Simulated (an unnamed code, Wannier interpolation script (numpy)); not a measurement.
# Strain and the Hall conductivities of InPd

How sensitive is the Hall response of InPd to the lattice?

Main program and level: unnamed code; PBE, plane waves, spinors with spin–orbit coupling; Wannier interpolation.

## Step 1: The structure

The structure is cubic, space group Pm-3m (No. 221). The conventional cell has a = 3.272 Å, b = 3.272 Å, c = 3.272 Å, α = 90.00°, β = 90.00°, γ = 90.00°. In has 8 Pd at 2.83 Å nearest. Nearest to Pd lie 8 In at 2.83 Å. Farther neighbours are not listed.

The cell is taken from the Materials Project. The cell comes from a database of computed structures and need not be a phase that has been made.

## Step 2: The state with spin–orbit coupling, the unnamed code

A spin Hall current needs spin–orbit coupling here, so the states are spinors from the start. The run fixes the density and the energy scale for the windows of the Wannier step. A path through the zone is solved too, as a test for the model.

input.yaml reads:

```yaml
crystal:
  lattice:
    - [3.27188478, 0.0, 0.0]
    - [0.0, 3.27188478, 0.0]
    - [0.0, 0.0, 3.27188478]
  atoms:
    - { symbol: In, position: [0.0, 0.0, 0.0] }
    - { symbol: Pd, position: [0.5, 0.5, 0.5] }
kpoints:
  mp_grid: { grid: [7, 7, 7] }
  band_path:
    path:
      - [0.0, 0.0, 0.0]
      - [0.0, 0.5, 0.0]
      - [0.5, 0.5, 0.0]
      - [0.0, 0.0, 0.0]
      - [0.5, 0.5, 0.5]
      - [0.0, 0.5, 0.0]
    npoints: 15
scf:
  occupations: { method: fermi_dirac, width: 0.05 }
  n_extra_bands: 15
  max_iter: 120
hamiltonian:
  xc: pbe
magnetization:
  noncollinear: true
  spin_orbit: true
output:
  write_bands: true
  eigenvalues: true
checkpoint:
  write: ck
```

Started as:

```sh
$ dft run input.yaml --threads 2 --pin off --max-ram 5120MiB --backend cpu --events-out ev --progress --plain --runs-dir out
```

Numbers of over 12 decimals in the logs are rounded to 6 here.

Log:

```text
scf.n_extra_bands = 15 over 31 filled bands (N_el = 31.0): the run solves 46 bands
Engine: dft, aarch64-unknown-linux-gnu
Pseudopotentials: kind: paw_fr
Pseudopotential: In, paw_fr, valence charge 13, recommended cutoff 420 eV (normal), In.paw#standard-fr
Pseudopotential: Pd, paw_fr, valence charge 18, recommended cutoff 420 eV (normal), Pd.paw#standard-fr
Functional definition: PBE
[...]
k-point 0: bands = [... 27 lower, 14.3854, 14.6631, 14.6631, 20.4778, 20.4778, 21.2165, 21.2165, 21.2165, ... 11 higher]
  k-point 1: bands = [... 27 lower, 14.2675, 14.5447, 14.5447, 19.1110, 19.1110, 21.3787, 21.3787, 21.8475, ... 11 higher]
  k-point 2: bands = [... 27 lower, 13.8984, 14.4598, 14.4598, 16.7186, 16.7186, 22.9805, 22.9805, 23.4874, ... 11 higher]
  k-point 19: bands = [... 27 lower, 14.9215, 16.9681, 16.9681, 18.3808, 18.3808, 19.7962, 19.7962, 19.9534, ... 11 higher]
[key lines of the parts left out:]
SCF converged after 9 iterations
Magnetization: |M| = 0.0000 μB,  M = (+0.0000, +0.0000, +0.0000) μB
Free energy (F): -12575.654504 eV
Fermi energy:    16.969270 eV
```

Elapsed: 11 s, on 2 threads of Arm Neoverse V1, shared host; peak memory 0.43 GiB; 21 s of CPU time.

Numbers from this step:

```yaml
fermi_energy: 16.97 eV
```

The run, held to time reversal, converged; its Fermi energy lies at 16.97 eV on this program's zero.

## Step 3: Overlaps and projections

The dense sums are done on a tight-binding model made from this coarse mesh. The frozen window covers the Fermi energy, where the model has to be best; the outer window reaches high to give the trial orbitals states to project on.

Trial orbitals: In 5s, In 5p, Pd 5s, Pd 5p and Pd 4d (26 spinor functions). The windows are counted from the Fermi energy of the run before: outer to 36.9 eV above it, frozen to 3.0 eV.

input.yaml, the sections that differ from step 2:

```yaml
kpoints:
  mp_grid: { grid: [7, 7, 7] }
checkpoint:
  read: ck
output:
  wannier:
    kmesh: [4, 4, 4]
    projections:
      - { species: In, l: s, shell: 5 }
      - { species: In, l: p, shell: 5 }
      - { species: Pd, l: s, shell: 5 }
      - { species: Pd, l: p, shell: 5 }
      - { species: Pd, l: d, shell: 4 }
    seedname: w
    disentanglement: { window: [6.55, 53.86], frozen_window: [6.55, 19.97] }
# crystal, scf, hamiltonian, magnetization: as in step 2
```

Log:

```text
Pd: the file doesn't list 5s, so it is added from the neutral free atom; the dataset's partial waves leave at most 7.1e-5 of an orbital's norm unspanned inside its sphere
Pd: the file doesn't list 5p, so it is added from the neutral free atom; the dataset's partial waves leave at most 3.7e-4 of an orbital's norm unspanned inside its sphere
[...]
Crystal: 2 atoms, lattice volume = 35.026 Å³
[...]
k-point 0: bands = [... 27 lower, 14.3854, 14.6632, 14.6632, 20.4778, 20.4778, 21.2165, 21.2165, 21.2165, ... 11 higher]
  k-point 1: bands = [... 27 lower, 14.2676, 14.5448, 14.5448, 19.1110, 19.1110, 21.3787, 21.3787, 21.8475, ... 11 higher]
  k-point 2: bands = [... 27 lower, 13.8985, 14.4599, 14.4599, 16.7186, 16.7186, 22.9805, 22.9805, 23.4874, ... 11 higher]
  k-point 19: bands = [... 27 lower, 14.9216, 16.9681, 16.9681, 18.3808, 18.3808, 19.7963, 19.7963, 19.9534, ... 11 higher]
[key lines of the parts left out:]
SCF converged after 3 iterations
Magnetization: |M| = 0.0000 μB,  M = (+0.0000, +0.0000, +0.0000) μB
Free energy (F): -12575.654504 eV
Fermi energy:    16.969299 eV
```

It took 19 s on 2 threads; peak memory 0.57 GiB.

The run warns that some states missed the solver's threshold; the test on the path below shows whether that reached the model.

The run wrote the overlaps, projections and energies for the next step.

## Step 4: Interpolation on dense meshes

The spin Berry curvature peaks sharply where spin–orbit coupling splits states near the Fermi energy, so the sum is repeated on finer meshes, and a temperature smooths the occupation step.

A script picks the subspace from the projections, lowers the spread by a short descent, and takes spin and orbital operators from the orthonormalised projections. Pairs of states closer than 0.02 eV are damped in the spin and orbital sums (the key broadening serves the optics alone). Meshes are rounded to multiples of the Wannier mesh, and the results are averaged over the point group, which imposes its zeros and equalities. The tops of the windows are set anew from the energies on the Wannier mesh. The key l_leaves_out drops the listed p shells from the orbital operator. 

berry.in reads:

```
seed = w
model = projections
fermi_energy = 16.96927
temperature = 300
threads = 2
electrons = 13
meshes = 24 24 24  52 52 52  76 76 76
reduce_mesh = true
outer_window = 6.55 53.42
frozen_window = 6.55 19.97
subspace_iterations = 15
spread_steps = 150
start = atomic
l_leaves_out = 4  # p shells of the metals
broadening = 0.2
bands_file = bands.tsv
path = 0 0 0  0 0.5 0  0.5 0.5 0  0 0 0  0.5 0.5 0.5  0 0.5 0
check_window = 1.5
```

Started as:

```sh
$ python berry.py berry.in
```

Log:

```text
Wannier interpolation of Berry-phase quantities

 bands 88, functions 26, k-points 64 (4 4 4), neighbours 6
 states in the outer window: 60 to 66; frozen: 12 to 18
 subspace: Omega_I = 22.7040 A^2 after 15 iterations; least singular value of the projections 6.80e-02; spread descent 28 steps; share on the trial orbitals 0.9832
 total spread 36.8619 A^2
   n      centre (A)                     spread (A^2)
   1    0.0000    0.0000    0.0000     1.5927
   2    0.0000    0.0000    0.0000     1.5927
   3    0.0000    0.0000    0.0000     1.7109
   4    0.0000    0.0000    0.0000     1.7109
   5    0.0000    0.0000    0.0000     1.7111
   6    0.0000    0.0000    0.0000     1.7111
[...]
sums are averaged over 96 operations of the point group (48 with time reversal)
 Fermi level of the model for 13 electrons at 300 K: 16.7224 eV (-247 meV from the typed one)

 bands on the path within 1.5 eV of the Fermi level: miss against the run's own, r.m.s. 53.0 meV, largest 205 meV (228 levels)
 model ready after 6 s

 anomalous Hall conductivity at the Fermi level (S/cm)
   mesh            T = 0: yz          zx          xy    |  T: yz          zx          xy       seconds   points summed
   24   24   24          0.0         0.0         0.0  |         0.0         0.0         0.0       8.7     13824
   52   52   52          0.0         0.0         0.0  |         0.0         0.0         0.0       3.5      5376
   76   76   76          0.0         0.0         0.0  |         0.0         0.0         0.0       8.9     14080
 mesh 24 24 24: spin Hall z:xy x:yz y:zx      19.3      19.3      19.3; orbital     559.2     559.2     559.2; Nernst   0.000   0.000   0.000
 mesh 52 52 52: spin Hall z:xy x:yz y:zx      15.7      15.7      15.7; orbital     562.9     562.9     562.9; Nernst   0.000   0.000   0.000
 mesh 76 76 76: spin Hall z:xy x:yz y:zx      32.6      32.6      32.6; orbital     518.1     518.1     518.1; Nernst   0.000   0.000   0.000
 largest part removed by the averaging on the shifted mesh 24 24 24 (noise of model and mesh): ahc 0, shc 44, ohc 227

 at the Fermi level, T = 300 K: states below 13.001, density of states 0.718 /eV a cell
[...]
plasma energies xx yy zz (eV):    7.495    7.495    7.495
[...]
spin Hall conductivity ((hbar/e) S/cm); rows current, columns field
   x         0.0        0.0        0.0
             0.0        0.0       32.6
             0.0      -32.6        0.0
   y         0.0        0.0      -32.6
             0.0        0.0        0.0
            32.6        0.0        0.0
   z         0.0       32.6        0.0
           -32.6        0.0        0.0
             0.0        0.0        0.0
 orbital (atom-centred) Hall conductivity ((hbar/e) S/cm); rows current, columns field
   x         0.0        0.0        0.0
             0.0        0.0      518.1
             0.0     -518.1        0.0
   y         0.0        0.0     -518.1
             0.0        0.0        0.0
           518.1        0.0        0.0
   z         0.0      518.1        0.0
          -518.1        0.0        0.0
             0.0        0.0        0.0
[...]
done after 27 s
```

Elapsed: 27 s, on 2 threads; peak memory 0.28 GiB.

The model misses the run's bands near the Fermi energy by more than 50 meV r.m.s. or 400 meV, so its sums are not taken as properties.

This step gave:

| Item | Value |
| --- | --- |
| least singular value of the projections | 0.06805 |
| miss along the path near the Fermi energy, r.m.s. | 0.05297 eV |
| miss along the path near the Fermi energy, largest | 0.2050 eV |

## Step 5: SCF on spinors, the unnamed code

The cell is changed (volume strain -0.030, counted from the unstrained cell), and the chain is run anew.

The cell differs from the one that the last finished run ended in (a 3.272 → 3.239 Å, b 3.272 → 3.239 Å, c 3.272 → 3.239 Å).

input.yaml, the sections that differ from step 3:

```yaml
crystal:
  lattice:
    - [3.23883318, 0.0, 0.0]
    - [0.0, 3.23883318, 0.0]
    - [0.0, 0.0, 3.23883318]
  atoms:
    - { symbol: In, position: [0.0, 0.0, 0.0] }
    - { symbol: Pd, position: [0.5, 0.5, 0.5] }
kpoints:
  mp_grid: { grid: [7, 7, 7] }
  band_path:
    path:
      - [0.0, 0.0, 0.0]
      - [0.0, 0.5, 0.0]
      - [0.5, 0.5, 0.0]
      - [0.0, 0.0, 0.0]
      - [0.5, 0.5, 0.5]
      - [0.0, 0.5, 0.0]
    npoints: 15
output:
  write_bands: true
  eigenvalues: true
checkpoint:
  write: ck
# scf, hamiltonian, magnetization: as in step 3
```

Started as:

```sh
$ dft run input.yaml --threads 2 --pin off --max-ram 5120MiB --backend cpu --events-out ev --progress --plain --runs-dir out
```

Log:

```text
[...]
Crystal: 2 atoms, lattice volume = 33.975 Å³
Basis set: ecut = 420 eV, 691 PW (Γ)
Bands: 46, of which v1, the nominal top of the filled ones, is band 31 counted from 1 (30 counted from 0)
Symmetry: 48 space group operations + 48 with time reversal
[...]
k-points: 20 of 343
Projection manifold: j_resolved (fully-relativistic pseudo-atomic orbitals)
[...]
k-point 0: bands = [... 27 lower, 14.9868, 15.2677, 15.2677, 21.1853, 21.1853, 21.9429, 21.9429, 21.9429, ... 11 higher]
  k-point 1: bands = [... 27 lower, 14.8587, 15.1431, 15.1431, 19.8239, 19.8239, 22.1205, 22.1205, 22.5999, ... 11 higher]
  k-point 2: bands = [... 27 lower, 14.4632, 15.0543, 15.0543, 17.3972, 17.3972, 23.7820, 23.7820, 24.2997, ... 11 higher]
  k-point 19: bands = [... 27 lower, 15.5418, 17.7533, 17.7533, 19.0886, 19.0886, 20.5246, 20.5246, 20.6858, ... 11 higher]
[key lines of the parts left out:]
SCF converged after 8 iterations
Magnetization: |M| = 0.0000 μB,  M = (+0.0000, +0.0000, +0.0000) μB
Free energy (F): -12575.616000 eV
Fermi energy:    17.683121 eV
```

Run time: 11 s. Hardware: 2 threads; peak memory 0.43 GiB; 21 s of CPU time.

Read from the output:

```
Fermi energy : 17.68 eV
```

The run, held to time reversal, converged; its Fermi energy lies at 17.68 eV on this program's zero.

## Step 6: Overlaps and projections

The Wannier step is made anew for this run.

Trial orbitals: In 5s, In 5p, Pd 5s, Pd 5p and Pd 4d (26 spinor functions). The windows are counted from the Fermi energy of the run before: outer to 37.6 eV above it, frozen to 3.0 eV.

input.yaml, the sections that differ from step 5:

```yaml
kpoints:
  mp_grid: { grid: [7, 7, 7] }
checkpoint:
  read: ck
output:
  wannier:
    kmesh: [4, 4, 4]
    projections:
      - { species: In, l: s, shell: 5 }
      - { species: In, l: p, shell: 5 }
      - { species: Pd, l: s, shell: 5 }
      - { species: Pd, l: p, shell: 5 }
      - { species: Pd, l: d, shell: 4 }
    seedname: w
    disentanglement: { window: [6.96, 55.33], frozen_window: [6.96, 20.68] }
# crystal, scf, hamiltonian, magnetization: as in step 5
```

Log:

```text
[...]
Crystal: 2 atoms, lattice volume = 33.975 Å³
Basis set: ecut = 420 eV, 691 PW (Γ)
Bands: 46, of which v1, the nominal top of the filled ones, is band 31 counted from 1 (30 counted from 0)
Symmetry: 48 space group operations + 48 with time reversal
[...]
k-points: 20 of 343
Projection manifold: j_resolved (fully-relativistic pseudo-atomic orbitals)
[...]
k-point 0: bands = [... 27 lower, 14.9867, 15.2676, 15.2676, 21.1853, 21.1853, 21.9429, 21.9429, 21.9429, ... 11 higher]
  k-point 1: bands = [... 27 lower, 14.8586, 15.1430, 15.1430, 19.8239, 19.8239, 22.1205, 22.1205, 22.5999, ... 11 higher]
  k-point 2: bands = [... 27 lower, 14.4631, 15.0542, 15.0542, 17.3972, 17.3972, 23.7820, 23.7820, 24.2997, ... 11 higher]
  k-point 19: bands = [... 27 lower, 15.5417, 17.7533, 17.7533, 19.0886, 19.0886, 20.5245, 20.5245, 20.6857, ... 11 higher]
[key lines of the parts left out:]
SCF converged after 3 iterations
Magnetization: |M| = 0.0000 μB,  M = (+0.0000, +0.0000, +0.0000) μB
Free energy (F): -12575.616000 eV
Fermi energy:    17.683069 eV
```

The job ended after 18 s (2 threads; peak memory 0.57 GiB).

The run warns that some states missed the solver's threshold; the test on the path below shows whether that reached the model.

The run wrote the overlaps, projections and energies for the next step.

## Step 7: Berry-phase sums

The script again builds its own model from the overlaps and sums it.

berry.in reads:

```
seed = w
model = projections
fermi_energy = 17.68312
temperature = 300
threads = 2
electrons = 13
meshes = 24 24 24  52 52 52  76 76 76
reduce_mesh = true
outer_window = 6.96 54.97
frozen_window = 6.96 20.68
subspace_iterations = 15
spread_steps = 150
start = atomic
l_leaves_out = 4  # p shells of the metals
broadening = 0.1
bands_file = bands.tsv
path = 0 0 0  0 0.5 0  0.5 0.5 0  0 0 0  0.5 0.5 0.5  0 0.5 0
check_window = 1.5
```

Started as:

```sh
$ python berry.py berry.in
```

Log:

```text
Wannier interpolation of Berry-phase quantities

 bands 88, functions 26, k-points 64 (4 4 4), neighbours 6
 states in the outer window: 60 to 66; frozen: 12 to 18
 subspace: Omega_I = 22.5614 A^2 after 15 iterations; least singular value of the projections 6.51e-02; spread descent 26 steps; share on the trial orbitals 0.9831
 total spread 36.5700 A^2
   n      centre (A)                     spread (A^2)
   1    0.0000    0.0000    0.0000     1.5843
   2    0.0000    0.0000    0.0000     1.5843
   3    0.0000    0.0000    0.0000     1.6928
   4    0.0000    0.0000    0.0000     1.6928
   5    0.0000    0.0000    0.0000     1.6929
   6    0.0000    0.0000    0.0000     1.6929
[...]
sums are averaged over 96 operations of the point group (48 with time reversal)
 Fermi level of the model for 13 electrons at 300 K: 17.4033 eV (-280 meV from the typed one)

 bands on the path within 1.5 eV of the Fermi level: miss against the run's own, r.m.s. 55.5 meV, largest 209 meV (216 levels)
 model ready after 6 s

 anomalous Hall conductivity at the Fermi level (S/cm)
   mesh            T = 0: yz          zx          xy    |  T: yz          zx          xy       seconds   points summed
   24   24   24          0.0         0.0         0.0  |         0.0         0.0         0.0       8.7     13824
   52   52   52          0.0         0.0         0.0  |         0.0         0.0         0.0       3.5      5376
   76   76   76          0.0         0.0         0.0  |         0.0         0.0         0.0       8.9     14080
 mesh 24 24 24: spin Hall z:xy x:yz y:zx      30.9      30.9      30.9; orbital     521.4     521.4     521.4; Nernst   0.000   0.000   0.000
 mesh 52 52 52: spin Hall z:xy x:yz y:zx      17.0      17.0      17.0; orbital     599.2     599.2     599.2; Nernst   0.000   0.000   0.000
 mesh 76 76 76: spin Hall z:xy x:yz y:zx      32.5      32.5      32.5; orbital     529.9     529.9     529.9; Nernst   0.000   0.000   0.000
 largest part removed by the averaging on the shifted mesh 24 24 24 (noise of model and mesh): ahc 0, shc 40, ohc 243

 at the Fermi level, T = 300 K: states below 13.001, density of states 0.675 /eV a cell
[...]
plasma energies xx yy zz (eV):    7.624    7.624    7.624
[...]
spin Hall conductivity ((hbar/e) S/cm); rows current, columns field
   x         0.0        0.0        0.0
             0.0        0.0       32.5
             0.0      -32.5        0.0
   y         0.0        0.0      -32.5
             0.0        0.0        0.0
            32.5        0.0        0.0
   z         0.0       32.5        0.0
           -32.5        0.0        0.0
             0.0        0.0        0.0
 orbital (atom-centred) Hall conductivity ((hbar/e) S/cm); rows current, columns field
   x         0.0        0.0        0.0
             0.0        0.0      529.9
             0.0     -529.9        0.0
   y         0.0        0.0     -529.9
             0.0        0.0        0.0
           529.9        0.0        0.0
   z         0.0      529.9        0.0
          -529.9        0.0        0.0
             0.0        0.0        0.0
[...]
done after 27 s
```

It took 27 s on 2 threads; peak memory 0.28 GiB.

The model misses the run's bands near the Fermi energy by more than 50 meV r.m.s. or 400 meV, so its sums are not taken as properties.

This step gave:

- least singular value of the projections: 0.06510
- miss along the path near the Fermi energy, r.m.s.: 0.05554 eV
- miss along the path near the Fermi energy, largest: 0.2087 eV

## Step 8: SCF on spinors, the unnamed code

The cell is changed (volume strain -0.060, counted from the unstrained cell), and the chain is run anew.

The cell differs from the one that the last finished run ended in (a 3.239 → 3.205 Å, b 3.239 → 3.205 Å, c 3.239 → 3.205 Å).

input.yaml, the sections that differ from step 6:

```yaml
crystal:
  lattice:
    - [3.20509288, 0.0, 0.0]
    - [0.0, 3.20509288, 0.0]
    - [0.0, 0.0, 3.20509288]
  atoms:
    - { symbol: In, position: [0.0, 0.0, 0.0] }
    - { symbol: Pd, position: [0.5, 0.5, 0.5] }
kpoints:
  mp_grid: { grid: [7, 7, 7] }
  band_path:
    path:
      - [0.0, 0.0, 0.0]
      - [0.0, 0.5, 0.0]
      - [0.5, 0.5, 0.0]
      - [0.0, 0.0, 0.0]
      - [0.5, 0.5, 0.5]
      - [0.0, 0.5, 0.0]
    npoints: 15
output:
  write_bands: true
  eigenvalues: true
checkpoint:
  write: ck
# scf, hamiltonian, magnetization: as in step 6
```

Started as:

```sh
$ dft run input.yaml --threads 2 --pin off --max-ram 5120MiB --backend cpu --events-out ev --progress --plain --runs-dir out
```

Log:

```text
[...]
Crystal: 2 atoms, lattice volume = 32.925 Å³
Basis set: ecut = 420 eV, 619 PW (Γ)
Bands: 46, of which v1, the nominal top of the filled ones, is band 31 counted from 1 (30 counted from 0)
Symmetry: 48 space group operations + 48 with time reversal
[...]
k-points: 20 of 343
Projection manifold: j_resolved (fully-relativistic pseudo-atomic orbitals)
[...]
k-point 0: bands = [... 27 lower, 15.6235, 15.9077, 15.9077, 21.9388, 21.9388, 22.7167, 22.7167, 22.7167, ... 11 higher]
  k-point 1: bands = [... 27 lower, 15.4840, 15.7764, 15.7764, 20.5828, 20.5828, 22.9106, 22.9106, 23.4012, ... 11 higher]
  k-point 2: bands = [... 27 lower, 15.0600, 15.6829, 15.6829, 18.1192, 18.1192, 24.6358, 24.6358, 25.1649, ... 11 higher]
  k-point 19: bands = [... 27 lower, 16.1975, 18.5889, 18.5889, 19.8462, 19.8462, 21.3007, 21.3007, 21.4665, ... 11 higher]
[key lines of the parts left out:]
SCF converged after 8 iterations
Magnetization: |M| = 0.0000 μB,  M = (+0.0000, +0.0000, +0.0000) μB
Free energy (F): -12575.546386 eV
Fermi energy:    18.430799 eV
```

Elapsed: 11 s, on 2 threads; peak memory 0.43 GiB.

Numbers from this step:

* Fermi energy: 18.43 eV

The run, held to time reversal, converged; its Fermi energy lies at 18.43 eV on this program's zero.

[end of part 1 of 2]

[Logs and program files are shortened in this print: banners, set-up blocks, solver, clock and traceback lines can be left out without a mark of their own.]

[Logs are printed without paths, hosts, clocks, repeated set-up lines and the standing remarks that a program may print on its own settings, such as how far it seeks lower states.]

[Hosts, paths, dates, database ids (printed as entryN), source tags and the programs' standing remarks are cut or masked in the printed files.]

[Where a cell is said to come from a database of computed structures, the database is the Materials Project.]

[Lattice constants of own cells that a recipe calls measured were typed without a cited source.]
